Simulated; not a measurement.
**Magnetic state of CoO from several starts**

Aim: find out whether CoO carries moments, and which collinear order costs least.

Calculated with an electronic-structure code; PBE with U = 3.5 eV on Co d; plane-wave spin-polarised DFT, collinear, PAW, self-consistent single point; PAW set soft_1.

Most raw output is cut from this account.

### Step 1. Starting point

It takes space group I4/mmm (No. 139, tetragonal). Conventional cell: a = 3.016 Å, b = 3.016 Å, c = 4.214 Å, α = 90.00°, β = 90.00°, γ = 90.00°. Nearest to Co lie 6 O at 2.11 to 2.13 Å. O has 6 Co at 2.11 to 2.13 Å nearest. Farther neighbours and most contacts between anions are not listed.

### Step 2. Start 1: ferro +

The density is converged from the given moments; the state reached depends on that start.

All moments start parallel, the simplest order.

Contents of input.yaml:

```yaml
crystal:
  lattice:
    - [-1.508, 1.508, 2.1072475377]
    - [1.508, -1.508, 2.1072475377]
    - [1.508, 1.508, -2.1072475377]
  atoms:
    - { symbol: Co, position: [0.0, 0.0, 0.0], spin: 3.0 }
    - { symbol: O, position: [0.5, 0.5, 0.0] }
magnetization:
  spin_polarized: true
kpoints:
  mp_grid: { grid: [10, 10, 10] }
hamiltonian:
  xc: pbe
  hubbard:
    sites: [{ species: Co, l: d, u_eff: 3.5 }]
    projectors: ortho-atomic
  pseudopotentials: { kind: paw, paw: { folder: soft_1 } }
scf:
  occupations: { method: fermi_dirac, width: 0.05 }
checkpoint:
  write: ground.run
  compress: false
  write_wavefunctions: false
  write_every: 100000
```

Run with:

```console
$ dft run input.yaml --threads 4 --pin off --max-ram 8192MiB --backend cpu --events-out ev --progress --plain --runs-dir out
```

Elapsed: 47 s, on 4 threads of Arm Neoverse V1, shared host; peak memory 1.2 GiB.

Site moment by atom:

| atom | site moment (μB) |
| --- | --- |
| Co1 | 2.59 |
| O2 | 0.23 |

The run ends ferromagnetic, with moments up to 2.59 μB.

### Step 3. Start 2: antiferro q=(1/2,1/2,1/2) +−

Wavevectors q are in fractions of the reciprocal vectors of the first cell as typed.

Opposed moments come next; the k mesh has the same density, so that energies compare.

The shells start from the occupation matrices of the lowest run so far, in the hope that the orders share one orbital state.

This order needs a doubled cell of 4 atoms.

Contents of input.yaml:

```yaml
crystal:
  lattice:
    - [-3.016, 3.016, 4.2144950754]
    - [0.0, 0.0, 4.2144950754]
    - [0.0, 3.016, 0.0]
  atoms:
    - { symbol: Co, position: [0.0, 0.0, 0.0], spin: 3.0 }
    - { symbol: Co, position: [0.5, 0.0, 0.0], spin: -3.0 }
    - { symbol: O, position: [0.0, 0.5, 0.0] }
    - { symbol: O, position: [0.5, 0.5, 0.0] }
magnetization:
  spin_polarized: true
kpoints:
  mp_grid: { grid: [5, 10, 10] }
hamiltonian:
  xc: pbe
  hubbard:
    occupation_matrices:
      a0_more:
        matrix:
          - [0.9964, 0.0, 0.0, 0.0, 0.0]
          - [0.0, 0.998, 0.0, 0.0, 0.0]
          - [0.0, 0.0, 0.998, 0.0, 0.0001]
          - [0.0, 0.0, 0.0, 0.998, 0.0]
          - [0.0, 0.0, 0.0001, 0.0, 0.9966]
      a0_less:
        matrix:
          - [0.1697, -0.0935, 0.0, -0.1392, 0.0]
          - [-0.0935, 0.334, 0.0, 0.4183, 0.0]
          - [0.0, 0.0, 0.9542, 0.0, -0.1691]
          - [-0.1392, 0.4183, 0.0, 0.6734, 0.0]
          - [0.0, 0.0, -0.1691, 0.0, 0.1644]
    sites:
      - { site: 0, l: d, u_eff: 3.5, starting_ns: [{ spin: up, occupation_matrix: a0_more }, { spin: down, occupation_matrix: a0_less }] }
      - { site: 1, l: d, u_eff: 3.5, starting_ns: [{ spin: up, occupation_matrix: a0_less }, { spin: down, occupation_matrix: a0_more }] }
    projectors: ortho-atomic
  pseudopotentials: { kind: paw, paw: { folder: soft_1 } }
scf:
  occupations: { method: fermi_dirac, width: 0.05 }
  lower_state_search: "off"
checkpoint:
  write: ground.run
  compress: false
  write_wavefunctions: false
  write_every: 100000
```

Run time: 8.5 s. Hardware: 4 threads; peak memory 0.58 GiB; 33 s of CPU time.

Site moment by atom:

| atom | site moment (μB) |
| --- | --- |
| Co1 | 2.58 |
| Co2 | -2.58 |
| O3 | -0.07 |
| O4 | 0.07 |

The run ends antiferromagnetic, with moments up to 2.58 μB, 8.06 meV an atom above the first run in free energy.

### Step 4. Order 3, typed as antiferro q=(0,1/2,0) +−

A self-consistent run from these starting moments shows which magnetic state they lead to.

To compare like with like, the orbital state of the lowest run so far is carried over.

The cell is doubled to 4 atoms to hold this order.

This run holds the same structure in another cell (a 5.996 → 2.998 Å, b 4.214 → 5.996 Å, c 3.016 → 2.998 Å, α 90.0 → 119.6°, β 59.8 → 119.6°, γ 45.3 → 90.7°).

input.yaml: that of step 3 with these lines changed.

```diff
@@ -2,10 +2,10 @@
   lattice:
-    - [-3.016, 3.016, 4.2144950754]
-    - [0.0, 0.0, 4.2144950754]
-    - [0.0, 3.016, 0.0]
+    - [-1.508, 1.508, 2.1072475377]
+    - [3.016, -3.016, 4.2144950754]
+    - [1.508, 1.508, -2.1072475377]
   atoms:
     - { symbol: Co, position: [0.0, 0.0, 0.0], spin: 3.0 }
-    - { symbol: Co, position: [0.5, 0.0, 0.0], spin: -3.0 }
-    - { symbol: O, position: [0.0, 0.5, 0.0] }
-    - { symbol: O, position: [0.5, 0.5, 0.0] }
+    - { symbol: Co, position: [0.0, 0.5, 0.0], spin: -3.0 }
+    - { symbol: O, position: [0.5, 0.25, 0.0] }
+    - { symbol: O, position: [0.5, 0.75, 0.0] }
 magnetization:
@@ -13,3 +13,3 @@
 kpoints:
-  mp_grid: { grid: [5, 10, 10] }
+  mp_grid: { grid: [10, 5, 10] }
 hamiltonian:
```

The job ended after 8.4 s (4 threads; peak memory 0.55 GiB).

Site moment by atom:

| atom | site moment (μB) |
| --- | --- |
| Co1 | 2.52 |
| Co2 | -2.52 |
| O3 | 0.00 |
| O4 | 0.00 |

The run ends antiferromagnetic, with moments up to 2.52 μB, 49.2 meV an atom below the first run in free energy.

### Step 5. Order 4, typed as antiferro q=(0,0,1/2) +−

To compare like with like, the orbital state of the lowest run so far is carried over.

This order needs a doubled cell of 4 atoms.

This run holds the same structure in another cell (b 5.996 → 2.998 Å, c 2.998 → 5.996 Å).

Contents of input.yaml:

```yaml
crystal:
  lattice:
    - [-1.508, 1.508, 2.1072475377]
    - [1.508, -1.508, 2.1072475377]
    - [3.016, 3.016, -4.2144950754]
  atoms:
    - { symbol: Co, position: [0.0, 0.0, 0.0], spin: 3.0 }
    - { symbol: Co, position: [0.0, 0.0, 0.5], spin: -3.0 }
    - { symbol: O, position: [0.5, 0.5, 0.0] }
    - { symbol: O, position: [0.5, 0.5, 0.5] }
magnetization:
  spin_polarized: true
kpoints:
  mp_grid: { grid: [10, 10, 5] }
hamiltonian:
  xc: pbe
  hubbard:
    occupation_matrices:
      a0_more:
        matrix:
          - [0.9919, -0.0002, 0.0, -0.0003, 0.0]
          - [-0.0002, 0.9976, 0.0, -0.0005, 0.0]
          - [0.0, 0.0, 0.9968, 0.0, -0.0004]
          - [-0.0003, -0.0005, 0.0, 0.9973, 0.0]
          - [0.0, 0.0, -0.0004, 0.0, 0.9924]
      a0_less:
        matrix:
          - [0.1874, -0.0892, 0.0, -0.1336, 0.0]
          - [-0.0892, 0.3342, 0.0, 0.4199, 0.0]
          - [0.0, 0.0, 0.959, 0.0, -0.1626]
          - [-0.1336, 0.4199, 0.0, 0.6781, 0.0]
          - [0.0, 0.0, -0.1626, 0.0, 0.1812]
    sites:
      - { site: 0, l: d, u_eff: 3.5, starting_ns: [{ spin: up, occupation_matrix: a0_more }, { spin: down, occupation_matrix: a0_less }] }
      - { site: 1, l: d, u_eff: 3.5, starting_ns: [{ spin: up, occupation_matrix: a0_less }, { spin: down, occupation_matrix: a0_more }] }
    projectors: ortho-atomic
  pseudopotentials: { kind: paw, paw: { folder: soft_1 } }
scf:
  occupations: { method: fermi_dirac, width: 0.05 }
  lower_state_search: "off"
checkpoint:
  write: ground.run
  compress: false
  write_wavefunctions: false
  write_every: 100000
```

Wall time 14 s (4 threads); peak memory 0.75 GiB; 52 s of CPU time.

The run ends antiferromagnetic, with moments up to 2.58 μB, 7.84 meV an atom above the first run in free energy.

### Step 6. Order 5, typed as ferro +

An open shell under U can end in several orbital states, so this order is run again from the occupation matrices of the lowest run so far.

input.yaml: that of step 5 with these lines changed.

```diff
@@ -4,8 +4,6 @@
     - [1.508, -1.508, 2.1072475377]
-    - [3.016, 3.016, -4.2144950754]
+    - [1.508, 1.508, -2.1072475377]
   atoms:
     - { symbol: Co, position: [0.0, 0.0, 0.0], spin: 3.0 }
-    - { symbol: Co, position: [0.0, 0.0, 0.5], spin: -3.0 }
     - { symbol: O, position: [0.5, 0.5, 0.0] }
-    - { symbol: O, position: [0.5, 0.5, 0.5] }
 magnetization:
@@ -13,3 +11,3 @@
 kpoints:
-  mp_grid: { grid: [10, 10, 5] }
+  mp_grid: { grid: [10, 10, 10] }
 hamiltonian:
@@ -34,3 +32,2 @@
       - { site: 0, l: d, u_eff: 3.5, starting_ns: [{ spin: up, occupation_matrix: a0_more }, { spin: down, occupation_matrix: a0_less }] }
-      - { site: 1, l: d, u_eff: 3.5, starting_ns: [{ spin: up, occupation_matrix: a0_less }, { spin: down, occupation_matrix: a0_more }] }
     projectors: ortho-atomic
```

The job ended after 3.9 s (4 threads; peak memory 0.42 GiB; 14 s of CPU time).

The run ends ferromagnetic, with moments up to 2.59 μB.

It ends on the same state as the earlier run of this order.

### Step 7. Run 6 (antiferro q=(1/2,1/2,1/2) +−)

The same order again, its shells started from the orbital state of the lowest run.

input.yaml: that of step 6 with these lines changed.

```diff
@@ -2,7 +2,9 @@
   lattice:
-    - [-1.508, 1.508, 2.1072475377]
-    - [1.508, -1.508, 2.1072475377]
-    - [1.508, 1.508, -2.1072475377]
+    - [-3.016, 3.016, 4.2144950754]
+    - [0.0, 0.0, 4.2144950754]
+    - [0.0, 3.016, 0.0]
   atoms:
     - { symbol: Co, position: [0.0, 0.0, 0.0], spin: 3.0 }
+    - { symbol: Co, position: [0.5, 0.0, 0.0], spin: -3.0 }
+    - { symbol: O, position: [0.0, 0.5, 0.0] }
     - { symbol: O, position: [0.5, 0.5, 0.0] }
@@ -11,3 +13,3 @@
 kpoints:
-  mp_grid: { grid: [10, 10, 10] }
+  mp_grid: { grid: [5, 10, 10] }
 hamiltonian:
@@ -32,2 +34,3 @@
       - { site: 0, l: d, u_eff: 3.5, starting_ns: [{ spin: up, occupation_matrix: a0_more }, { spin: down, occupation_matrix: a0_less }] }
+      - { site: 1, l: d, u_eff: 3.5, starting_ns: [{ spin: up, occupation_matrix: a0_less }, { spin: down, occupation_matrix: a0_more }] }
     projectors: ortho-atomic
```

Run time: 8.8 s. Hardware: 4 threads; peak memory 0.58 GiB; 34 s of CPU time.

The run ends antiferromagnetic, with moments up to 2.58 μB, 8.06 meV an atom above the first run in free energy.

It ends on the same state as the earlier run of this order.

### Step 8. The states side by side

Lowest of the starts tried; no proof of the ground state. Ranking, by row:

| typed order | final state | order kept | energy over the lowest (meV an atom) | energy (meV a magnetic atom) | largest moment (μB) | net moment (μB a cell) | atoms |
| --- | --- | --- | --- | --- | --- | --- | --- |
| antiferro q=(0,1/2,0) +- | antiferromagnetic | yes | 0 | 0 | 2.522 | 0 | 4 |
| ferro + | ferromagnetic | yes | 49.19 | 98.37 | 2.592 | 3 | 2 |
| antiferro q=(0,0,1/2) +- | antiferromagnetic | yes | 57.02 | 114 | 2.583 | 0 | 4 |
| antiferro q=(1/2,1/2,1/2) +- | antiferromagnetic | yes | 57.25 | 114.5 | 2.583 | 0 | 4 |

### Step 9. Outcome

```json
{
  "lowest state found": "antiferromagnetic (typed antiferro q=(0,1/2,0) +−)",
  "largest site moment in that state": "2.52 μB",
  "net moment a cell in that state": "0 μB",
  "next state": "ferromagnetic, 98.4 meV a magnetic atom higher"
}
```

**Reading.** Of the runs that finished, the antiferromagnetic state from the start «antiferro q=(0,1/2,0) +−» lies lowest, with moments up to 2.52 μB, 98 meV a magnetic atom below the next, a ferromagnetic state. The moments on Co change by no more than 3 % between the orders, so they keep their size.

What this leaves open: Only 4 distinct end states were reached, which is no proof of the ground state: further patterns and wavevectors are not in the ranking. The cell is a database entry; whether it is the phase that this substance takes at low temperature was not checked, so the results belong to this structure alone. The program's own search for lower states was off in the run that this rests on.

[Logs and program files are shortened in this print: banners, set-up blocks, solver, clock and traceback lines can be left out without a mark of their own.]

[Logs are printed without paths, hosts, clocks, repeated set-up lines and the standing remarks that a program may print on its own settings, such as how far it seeks lower states.]

[Hosts, paths, dates, database ids (printed as entryN), source tags and the programs' standing remarks are cut or masked in the printed files.]

[Where a cell is said to come from a database of computed structures, the database is the Materials Project.]
